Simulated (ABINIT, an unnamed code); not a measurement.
# A GW chain in ABINIT: KIO3 (R3), part 2 of 3

Wanted: ground state, empty states, screening and self-energy for KIO3 (R3).

ABINIT 10.8.3; PBEsol and many-body steps on it, plane waves. Known limits of the many-body steps: not at the basis limit; no spin-orbit coupling; coarse k mesh.

So far. Step 2 (Ground state): The gap is direct, at (0.500, 0.500, 0.500).

## (3) Bands along the symmetry lines

Level of this step: DFT, PBEsol, plane waves, norm-conserving pseudopotentials (ABINIT).

The cheap functional maps the bands first; the places of the edges decide which points the dearer methods must see.

File run.abi:

```
acell 3*1.0 Angstrom
rprim 
  3.155098949409 1.821597227778 2.678999402088
  -3.155098949409 1.821597227778 2.678999402088
  0.000000000000 -3.643194455506 2.678999402123
ntypat 3
znucl 19 53 8
natom 5
typat 1 2 3 3 3
xred 
  0.505789000000 0.505789000000 0.505789000000
  0.004742000000 0.004742000000 0.004742000000
  0.599984000000 0.035378000000 0.057337000000
  0.035378000000 0.057337000000 0.599984000000
  0.057337000000 0.599984000000 0.035378000000
pp_dirpath "pseudos"
pseudos "K.upf, I.upf, O.upf"
ecut 36
iscf -2
irdden 1
kptopt 0
nkpt 59
kpt 
  0.00000000 0.00000000 0.00000000
  0.06250000 0.06250000 0.06250000
  0.12500000 0.12500000 0.12500000
  0.18750000 0.18750000 0.18750000
  0.25000000 0.25000000 0.25000000
  0.31250000 0.31250000 0.31250000
  0.37500000 0.37500000 0.37500000
  0.43750000 0.43750000 0.43750000
  0.50000000 0.50000000 0.50000000
  0.50313851 0.49686149 0.50000000
  0.50627702 0.49372298 0.50000000
  0.50941553 0.49058447 0.50000000
  0.51255404 0.48744596 0.50000000
  0.51569255 0.48430745 0.50000000
  0.51883106 0.48116894 0.50000000
  0.52196957 0.47803043 0.50000000
  0.52510808 0.47489192 0.50000000
  0.50000000 -0.47489192 0.47489192
  0.50000000 -0.41553043 0.41553043
  0.50000000 -0.35616894 0.35616894
  0.50000000 -0.29680745 0.29680745
  0.50000000 -0.23744596 0.23744596
  0.50000000 -0.17808447 0.17808447
  0.50000000 -0.11872298 0.11872298
  0.50000000 -0.05936149 0.05936149
  0.50000000 0.00000000 0.00000000
  0.43750000 0.00000000 0.00000000
  0.37500000 0.00000000 0.00000000
  0.31250000 0.00000000 0.00000000
  0.25000000 0.00000000 0.00000000
  0.18750000 0.00000000 0.00000000
  0.12500000 0.00000000 0.00000000
  0.06250000 0.00000000 0.00000000
  0.00000000 0.00000000 0.00000000
  0.06093075 -0.06093075 0.00000000
  0.12186149 -0.12186149 0.00000000
  0.18279223 -0.18279223 0.00000000
  0.24372298 -0.24372298 0.00000000
  0.30465372 -0.30465372 0.00000000
  0.36558447 -0.36558447 0.00000000
  0.42651522 -0.42651522 0.00000000
  0.48744596 -0.48744596 -0.00000000
  0.51255404 0.00000000 0.48744596
  0.51098478 0.00000000 0.48901522
  0.50941553 0.00000000 0.49058447
  0.50784628 0.00000000 0.49215372
  0.50627702 0.00000000 0.49372298
  0.50470777 0.00000000 0.49529224
  0.50313851 0.00000000 0.49686149
  0.50156926 0.00000000 0.49843075
  0.50000000 0.00000000 0.50000000
  0.43750000 0.00000000 0.43750000
  0.37500000 0.00000000 0.37500000
  0.31250000 0.00000000 0.31250000
  0.25000000 0.00000000 0.25000000
  0.18750000 0.00000000 0.18750000
  0.12500000 0.00000000 0.12500000
  0.06250000 0.00000000 0.06250000
  0.00000000 0.00000000 0.00000000
istwfk *1
nband 24
nbdbuf 2
tolwfr 1e-08
nstep 40
prtwf 0
prtvol 0
indata_prefix "in"
outdata_prefix "out"
tmpdata_prefix "tmp"
```

The run is started by

```
$ OMP_NUM_THREADS=1 mpirun -n 4 abinit run.abi > log
```

Numbers of over 12 decimals in the logs are rounded to 6 here.

Log:

```text
.Version 10.8.3 of ABINIT. v10.8.2 released Aug 2026.

 Symmetries : space group R3 (#146); Bravais hR (rhombohedral)
[... echo of the input left out ...]
== DATASET  1 ==================================================================
-   mpi_nproc: 4, omp_nthreads: 1 (-1 if OMP is not activated)

--- !DatasetInfo
iteration_state: {dtset: 1, }
dimensions: {natom: 5, nkpt: 59, mband: 24, nsppol: 1, nspinor: 1, nspden: 1, mpw: 6466, }
cutoff_energies: {ecut:  36.0, pawecutdg:  -1.0, }
electrons: {nelect:   3.40000000E+01, charge:   0.00000000E+00, occopt:   1.00000000E+00, tsmear:   1.00000000E-02, }

 Real(R)+Recip(G) space primitive vectors, cartesian coordinates (Bohr,Bohr^-1):
 R(1)=  5.9622729  3.4423199  5.0625752  G(1)=  0.0838606  0.0484170  0.0658426
 R(2)= -5.9622729  3.4423199  5.0625752  G(2)= -0.0838606  0.0484170  0.0658426
 R(3)=  0.0000000 -6.8846397  5.0625752  G(3)=  0.0000000 -0.0968339  0.0658426
 Unit cell volume ucvol=  6.2342729E+02 bohr^3
 Angles (23,13,12)=  8.84851769E+01  8.84851769E+01  8.84851769E+01 degrees

 getcut: wavevector=  0.0000  0.0000  0.0000  ngfft=  48  48  48
         ecut(hartree)=     36.000   => boxcut(ratio)=   2.08007

--- Pseudopotential description ------------------------------------------------
- K Generated using ONCVPSP code by D. R. Hamann
- 19.00000   9.00000  180301                  znucl, zion, pspdat
12 -116133 2 -1 2250                          pspcod,pspxc,lmax,lloc,mmax
     nproj     2     2     2
  pspatm : epsatm=    8.32504554
         --- l  ekb(1:nproj) -->
             0   10.921326    0.816676
             1    4.431000    0.560368
             2   -3.384038   -1.043186
 pspatm: atomic psp has been read  and splines computed

- I Generated using ONCVPSP code by D. R. Hamann
- 53.00000   7.00000  180301                  znucl, zion, pspdat
12 -116133 2 -1 1182                          pspcod,pspxc,lmax,lloc,mmax
     nproj     2     2     2
  pspatm : epsatm=   18.14238455
         --- l  ekb(1:nproj) -->
[...]
pspatm: atomic psp has been read  and splines computed

- O Generated using ONCVPSP code by D. R. Hamann
-  8.00000   6.00000  180301                  znucl, zion, pspdat
12 -116133 2 -1 936                           pspcod,pspxc,lmax,lloc,mmax
     nproj     2     2     1
  pspatm : epsatm=    6.22910120
         --- l  ekb(1:nproj) -->
[...]
2   -1.335834
 pspatm: atomic psp has been read  and splines computed

--------------------------------------------------------------------------------

================================================================================
 prteigrs : about to open file out_EIG
 Non-SCF case, kpt    1 (  0.00000  0.00000  0.00000), residuals and eigenvalues=
  3.74E-09  6.38E-09  6.66E-09  8.27E-09  6.73E-09  3.28E-09  5.00E-09  4.95E-09
[...]
Non-SCF case, kpt   58 (  0.06250  0.00000  0.06250), residuals and eigenvalues=
[...]
Non-SCF case, kpt   59 (  0.00000  0.00000  0.00000), residuals and eigenvalues=
[...]
1.2361E-02  2.2161E-02  2.2519E-02  2.2519E-02  3.1971E-02  2.5146E-01
  3.0771E-01  3.0771E-01  3.2727E-01  3.4716E-01  3.4716E-01  3.9880E-01

--- !ResultsGS
iteration_state: {dtset: 1, }
comment   : Summary of ground state results
lattice_vectors:
- [  5.9622729,   3.4423199,   5.0625752, ]
- [ -5.9622729,   3.4423199,   5.0625752, ]
- [  0.0000000,  -6.8846397,   5.0625752, ]
lattice_lengths: [   8.54564,    8.54564,    8.54564, ]
lattice_angles: [ 88.485,  88.485,  88.485, ] # degrees, (23, 13, 12)
lattice_volume:   6.2342729E+02
convergence: {deltae:  0.000E+00, res2:  0.000E+00, residm:  9.983E-09, diffor:  0.000E+00, }
etotal    :  -9.23210202E+01
entropy   :   0.00000000E+00
fermie    :   7.03256829E-02
cartesian_stress_tensor: null
pressure_GPa: null
xred      :
- [  5.0579E-01,   5.0579E-01,   5.0579E-01,  K]
- [  4.7420E-03,   4.7420E-03,   4.7420E-03,  I]
- [  5.9998E-01,   3.5378E-02,   5.7337E-02,  O]
- [  3.5378E-02,   5.7337E-02,   5.9998E-01,  O]
- [  5.7337E-02,   5.9998E-01,   3.5378E-02,  O]
cartesian_forces: null
force_length_stats: {min: null, max: null, mean: null, }

 Integrated electronic density in atomic spheres:
 ------------------------------------------------
 Atom  Sphere_radius  Integrated_density
[...]
================================================================================

 ----iterations are completed or convergence reached----

 Mean square residual over all n,k,spin=   66.450E-10; max=  99.832E-10
 reduced coordinates (array xred) for    5 atoms
[...]
0.035378000000      0.057337000000      0.599984000000
       0.057337000000      0.599984000000      0.035378000000

 cartesian coordinates (angstrom) at end:
    1      0.000000     2.529e-11     4.065025
    2     -0.000000     2.4e-13     0.038111
    3      1.781388     0.948484     1.855740
    4     -0.069283    -2.016969     1.855740
    5     -1.712105     1.068485     1.855740
 length scales=  1.889726125908  1.889726125908  1.889726125908 bohr
              =  1.000000000000  1.000000000000  1.000000000000 angstroms
 prteigrs : about to open file out_EIG
 Eigenvalues (hartree) for nkpt=  59  k points:
 kpt#   1, nband= 24, wtk=  1.00000, kpt=  0.0000  0.0000  0.0000 (reduced coord)
[...]
kpt#   2, nband= 24, wtk=  1.00000, kpt=  0.0625  0.0625  0.0625 (reduced coord)
[...]
kpt#   3, nband= 24, wtk=  1.00000, kpt=  0.1250  0.1250  0.1250 (reduced coord)
[...]
kpt#  58, nband= 24, wtk=  1.00000, kpt=  0.0625  0.0000  0.0625 (reduced coord)
[...]
kpt#  59, nband= 24, wtk=  1.00000, kpt=  0.0000  0.0000  0.0000 (reduced coord)
[...]
-0.15651   -0.15651   -0.14885    0.01236    0.01236    0.02216    0.02252    0.02252
   0.03197    0.25146    0.30771    0.30771    0.32727    0.34716    0.34716    0.39880

== END DATASET(S) ==============================================================
================================================================================

 -outvars: echo values of variables after computation  --------
            nband          24
             nkpt          59
          spgroup         146
 [... the other variables as echoed above ...]

 Calculation completed.
```

Hardware: 4 MPI ranks of Intel Xeon Platinum 8259CL at 2.50GHz (Skylake/Cascade Lake), shared host.

Numbers from this step:

| Quantity | Value |
| --- | --- |
| gap | 2.457 eV |
| k of the valence top | 0.5, 0.5, 0.5 |
| k of the conduction bottom | 0.5, 0.5, 0.5 |
| least direct gap | 2.457 eV |

The gap is 2.457 eV, as in the run before at this level.

The electronic bands at the labelled points (eV, zero at the top of the highest filled band):

| point | band 14 | band 15 | band 16 | band 17 | band 18 | band 19 | band 20 | band 21 |
| --- | --- | --- | --- | --- | --- | --- | --- | --- |
| Γ | -1.31 | -1.30 | -1.30 | -1.04 | 4.93 | 6.46 | 6.46 | 6.99 |
| halfway | -1.16 | -1.16 | -1.14 | -0.77 | 4.28 | 4.67 | 5.03 | 7.24 |
| T | -0.92 | -0.92 | -0.60 | 0.00 | 2.46 | 2.46 | 3.75 | 8.03 |
| halfway | -0.92 | -0.92 | -0.60 | 0.00 | 2.46 | 2.46 | 3.75 | 8.03 |
| H2 | -0.94 | -0.92 | -0.60 | -0.01 | 2.47 | 2.48 | 3.77 | 8.03 |
| jump to H0 | -0.94 | -0.92 | -0.60 | -0.01 | 2.47 | 2.48 | 3.77 | 8.03 |
| halfway | -1.53 | -1.19 | -0.84 | -0.55 | 3.33 | 4.49 | 5.30 | 7.73 |
| L | -1.47 | -1.34 | -1.14 | -1.06 | 3.92 | 6.08 | 6.24 | 7.23 |
| halfway | -1.48 | -1.32 | -1.14 | -1.05 | 5.04 | 5.78 | 6.25 | 6.96 |
| Γ | -1.31 | -1.30 | -1.30 | -1.04 | 4.93 | 6.46 | 6.46 | 6.99 |
| halfway | -1.59 | -1.31 | -1.06 | -0.85 | 4.85 | 5.33 | 6.09 | 6.93 |
| S0 | -1.40 | -1.36 | -0.70 | -0.53 | 3.10 | 3.74 | 5.93 | 7.91 |
| jump to S2 | -1.40 | -1.36 | -0.70 | -0.53 | 3.10 | 3.74 | 5.93 | 7.91 |
| halfway | -1.40 | -1.36 | -0.70 | -0.53 | 3.10 | 3.73 | 5.93 | 7.91 |
| F | -1.40 | -1.36 | -0.70 | -0.53 | 3.10 | 3.73 | 5.93 | 7.91 |
| halfway | -1.55 | -1.26 | -1.07 | -0.90 | 4.72 | 5.05 | 6.01 | 7.00 |
| Γ | -1.31 | -1.30 | -1.30 | -1.04 | 4.93 | 6.46 | 6.46 | 6.99 |

## (4) Empty states on the mesh, 2×2×2 mesh, 68 bands

The sums over transitions need many empty states on a uniform mesh; this step solves for them.

File run.abi:

```
acell 3*1.0 Angstrom
rprim 
  3.155098949409 1.821597227778 2.678999402088
  -3.155098949409 1.821597227778 2.678999402088
  0.000000000000 -3.643194455506 2.678999402123
ntypat 3
znucl 19 53 8
natom 5
typat 1 2 3 3 3
xred 
  0.505789000000 0.505789000000 0.505789000000
  0.004742000000 0.004742000000 0.004742000000
  0.599984000000 0.035378000000 0.057337000000
  0.035378000000 0.057337000000 0.599984000000
  0.057337000000 0.599984000000 0.035378000000
pp_dirpath "pseudos"
pseudos "K.upf, I.upf, O.upf"
ecut 36
ngkpt 2 2 2
nshiftk 1
shiftk 0 0 0
kptopt 1
chksymbreak 0
iscf -2
irdden 1
istwfk *1
nband 68
nbdbuf 6
tolwfr 1e-09
nstep 60
prtvol 0
indata_prefix "in"
outdata_prefix "out"
tmpdata_prefix "tmp"
```

Log:

```text
.Version 10.8.3 of ABINIT. v10.8.2 released Aug 2026.

 Symmetries : space group R3 (#146); Bravais hR (rhombohedral)
[... echo of the input left out ...]
== DATASET  1 ==================================================================
-   mpi_nproc: 4, omp_nthreads: 1 (-1 if OMP is not activated)

--- !DatasetInfo
iteration_state: {dtset: 1, }
dimensions: {natom: 5, nkpt: 4, mband: 68, nsppol: 1, nspinor: 1, nspden: 1, mpw: 6433, }
cutoff_energies: {ecut:  36.0, pawecutdg:  -1.0, }
electrons: {nelect:   3.40000000E+01, charge:   0.00000000E+00, occopt:   1.00000000E+00, tsmear:   1.00000000E-02, }

 Real(R)+Recip(G) space primitive vectors, cartesian coordinates (Bohr,Bohr^-1):
 R(1)=  5.9622729  3.4423199  5.0625752  G(1)=  0.0838606  0.0484170  0.0658426
 R(2)= -5.9622729  3.4423199  5.0625752  G(2)= -0.0838606  0.0484170  0.0658426
 R(3)=  0.0000000 -6.8846397  5.0625752  G(3)=  0.0000000 -0.0968339  0.0658426
 Unit cell volume ucvol=  6.2342729E+02 bohr^3
 Angles (23,13,12)=  8.84851769E+01  8.84851769E+01  8.84851769E+01 degrees

 getcut: wavevector=  0.0000  0.0000  0.0000  ngfft=  48  48  48
         ecut(hartree)=     36.000   => boxcut(ratio)=   2.08007

--- Pseudopotential description ------------------------------------------------
- K Generated using ONCVPSP code by D. R. Hamann
- 19.00000   9.00000  180301                  znucl, zion, pspdat
12 -116133 2 -1 2250                          pspcod,pspxc,lmax,lloc,mmax
     nproj     2     2     2
  pspatm : epsatm=    8.32504554
         --- l  ekb(1:nproj) -->
             0   10.921326    0.816676
             1    4.431000    0.560368
             2   -3.384038   -1.043186
 pspatm: atomic psp has been read  and splines computed

- I Generated using ONCVPSP code by D. R. Hamann
- 53.00000   7.00000  180301                  znucl, zion, pspdat
12 -116133 2 -1 1182                          pspcod,pspxc,lmax,lloc,mmax
     nproj     2     2     2
  pspatm : epsatm=   18.14238455
         --- l  ekb(1:nproj) -->
[...]
pspatm: atomic psp has been read  and splines computed

- O Generated using ONCVPSP code by D. R. Hamann
-  8.00000   6.00000  180301                  znucl, zion, pspdat
12 -116133 2 -1 936                           pspcod,pspxc,lmax,lloc,mmax
     nproj     2     2     1
  pspatm : epsatm=    6.22910120
         --- l  ekb(1:nproj) -->
[...]
2   -1.335834
 pspatm: atomic psp has been read  and splines computed

--------------------------------------------------------------------------------

================================================================================
 prteigrs : about to open file out_EIG
 Non-SCF case, kpt    1 (  0.00000  0.00000  0.00000), residuals and eigenvalues=
  1.74E-10  4.47E-10  1.11E-10  5.06E-10  7.60E-10  7.51E-11  1.71E-10  2.35E-10
  7.97E-11  2.14E-10  5.13E-10  8.53E-11  3.93E-10  3.79E-10  6.91E-11  4.63E-10
  9.55E-10  1.82E-10  1.24E-10  7.04E-10  3.08E-10  2.13E-10  9.26E-10  3.22E-10
[...]
2.93E-09  5.90E-09  1.13E-07  5.18E-07
 -9.5836E-01 -6.6457E-01 -5.5324E-01 -5.5324E-01 -3.5395E-01 -3.5329E-01
 -3.5329E-01 -2.8117E-01 -1.5651E-01 -1.5651E-01 -1.4885E-01  1.2361E-02
  1.2361E-02  2.2161E-02  2.2519E-02  2.2519E-02  3.1971E-02  2.5146E-01
[...]
1.1475E+00  1.1551E+00  1.1776E+00  1.1941E+00  1.1941E+00  1.2394E+00
  1.2630E+00  1.2630E+00  1.2665E+00  1.2699E+00  1.2839E+00  1.2839E+00
  1.2949E+00  1.3604E+00
 prteigrs : prtvol=0 or 1, do not print more k-points.

--- !ResultsGS
iteration_state: {dtset: 1, }
comment   : Summary of ground state results
lattice_vectors:
- [  5.9622729,   3.4423199,   5.0625752, ]
- [ -5.9622729,   3.4423199,   5.0625752, ]
- [  0.0000000,  -6.8846397,   5.0625752, ]
lattice_lengths: [   8.54564,    8.54564,    8.54564, ]
lattice_angles: [ 88.485,  88.485,  88.485, ] # degrees, (23, 13, 12)
lattice_volume:   6.2342729E+02
convergence: {deltae:  0.000E+00, res2:  0.000E+00, residm:  9.907E-10, diffor:  0.000E+00, }
etotal    :  -9.23210202E+01
entropy   :   0.00000000E+00
fermie    :   7.03256829E-02
cartesian_stress_tensor: null
pressure_GPa: null
xred      :
- [  5.0579E-01,   5.0579E-01,   5.0579E-01,  K]
- [  4.7420E-03,   4.7420E-03,   4.7420E-03,  I]
- [  5.9998E-01,   3.5378E-02,   5.7337E-02,  O]
- [  3.5378E-02,   5.7337E-02,   5.9998E-01,  O]
- [  5.7337E-02,   5.9998E-01,   3.5378E-02,  O]
cartesian_forces: null
force_length_stats: {min: null, max: null, mean: null, }

 Integrated electronic density in atomic spheres:
 ------------------------------------------------
 Atom  Sphere_radius  Integrated_density
[...]
================================================================================

 ----iterations are completed or convergence reached----

 Mean square residual over all n,k,spin=   48.448E-11; max=  99.070E-11
 reduced coordinates (array xred) for    5 atoms
[...]
0.035378000000      0.057337000000      0.599984000000
       0.057337000000      0.599984000000      0.035378000000

 cartesian coordinates (angstrom) at end:
    1      0.000000     2.529e-11     4.065025
    2     -0.000000     2.4e-13     0.038111
    3      1.781388     0.948484     1.855740
    4     -0.069283    -2.016969     1.855740
    5     -1.712105     1.068485     1.855740
 length scales=  1.889726125908  1.889726125908  1.889726125908 bohr
              =  1.000000000000  1.000000000000  1.000000000000 angstroms
 prteigrs : about to open file out_EIG
 Eigenvalues (hartree) for nkpt=   4  k points:
 kpt#   1, nband= 68, wtk=  0.12500, kpt=  0.0000  0.0000  0.0000 (reduced coord)
[...]
1.02562    1.02562    1.07485    1.07746    1.07746    1.14749    1.14749    1.15512
   1.17763    1.19411    1.19411    1.23939    1.26304    1.26304    1.26650    1.26995
   1.28392    1.28392    1.29494    1.36035
 prteigrs : prtvol=0 or 1, do not print more k-points.

== END DATASET(S) ==============================================================
================================================================================

 -outvars: echo values of variables after computation  --------
            nband          68
             nkpt           4
          spgroup         146
 [... the other variables as echoed above ...]

 Calculation completed.
```

This step gave:

| Property | Result |
| --- | --- |
| gap | 2.457 eV |
| k of the valence top | 0.5, 0.5, 0.5 |
| k of the conduction bottom | 0.5, 0.5, 0.5 |
| least direct gap | 2.457 eV |
| k points computed | 4 |
| lowest point of the top converged band, above the valence top | 31.90 eV |

On this mesh the gap is 2.457 eV.

(Part 2 of 3 ends here.)

[Paths, hosts, dates, memory and timing lines, banners, echoed tables and standing remarks are left out of the program output.]

[Logs are printed without paths, hosts, clocks, repeated set-up lines and the standing remarks that a program may print on its own settings, such as how far it seeks lower states.]

[Runs of the session that timed out or met a known fault of the program may be left out.]

[Hosts, paths, dates, database ids (printed as entryN), source tags and the programs' standing remarks are cut or masked in the printed files.]

[G0W0 gaps are taken among the corrected bands and points alone; a level outside them can change the order at an edge.]

[Where the unnamed code stands beside ABINIT at settings called matched, ABINIT's density can come from a denser mesh and the files from another edition; pairs whose starting gaps differed by over 0.03 eV were left out, so agreement reads better than it is.]
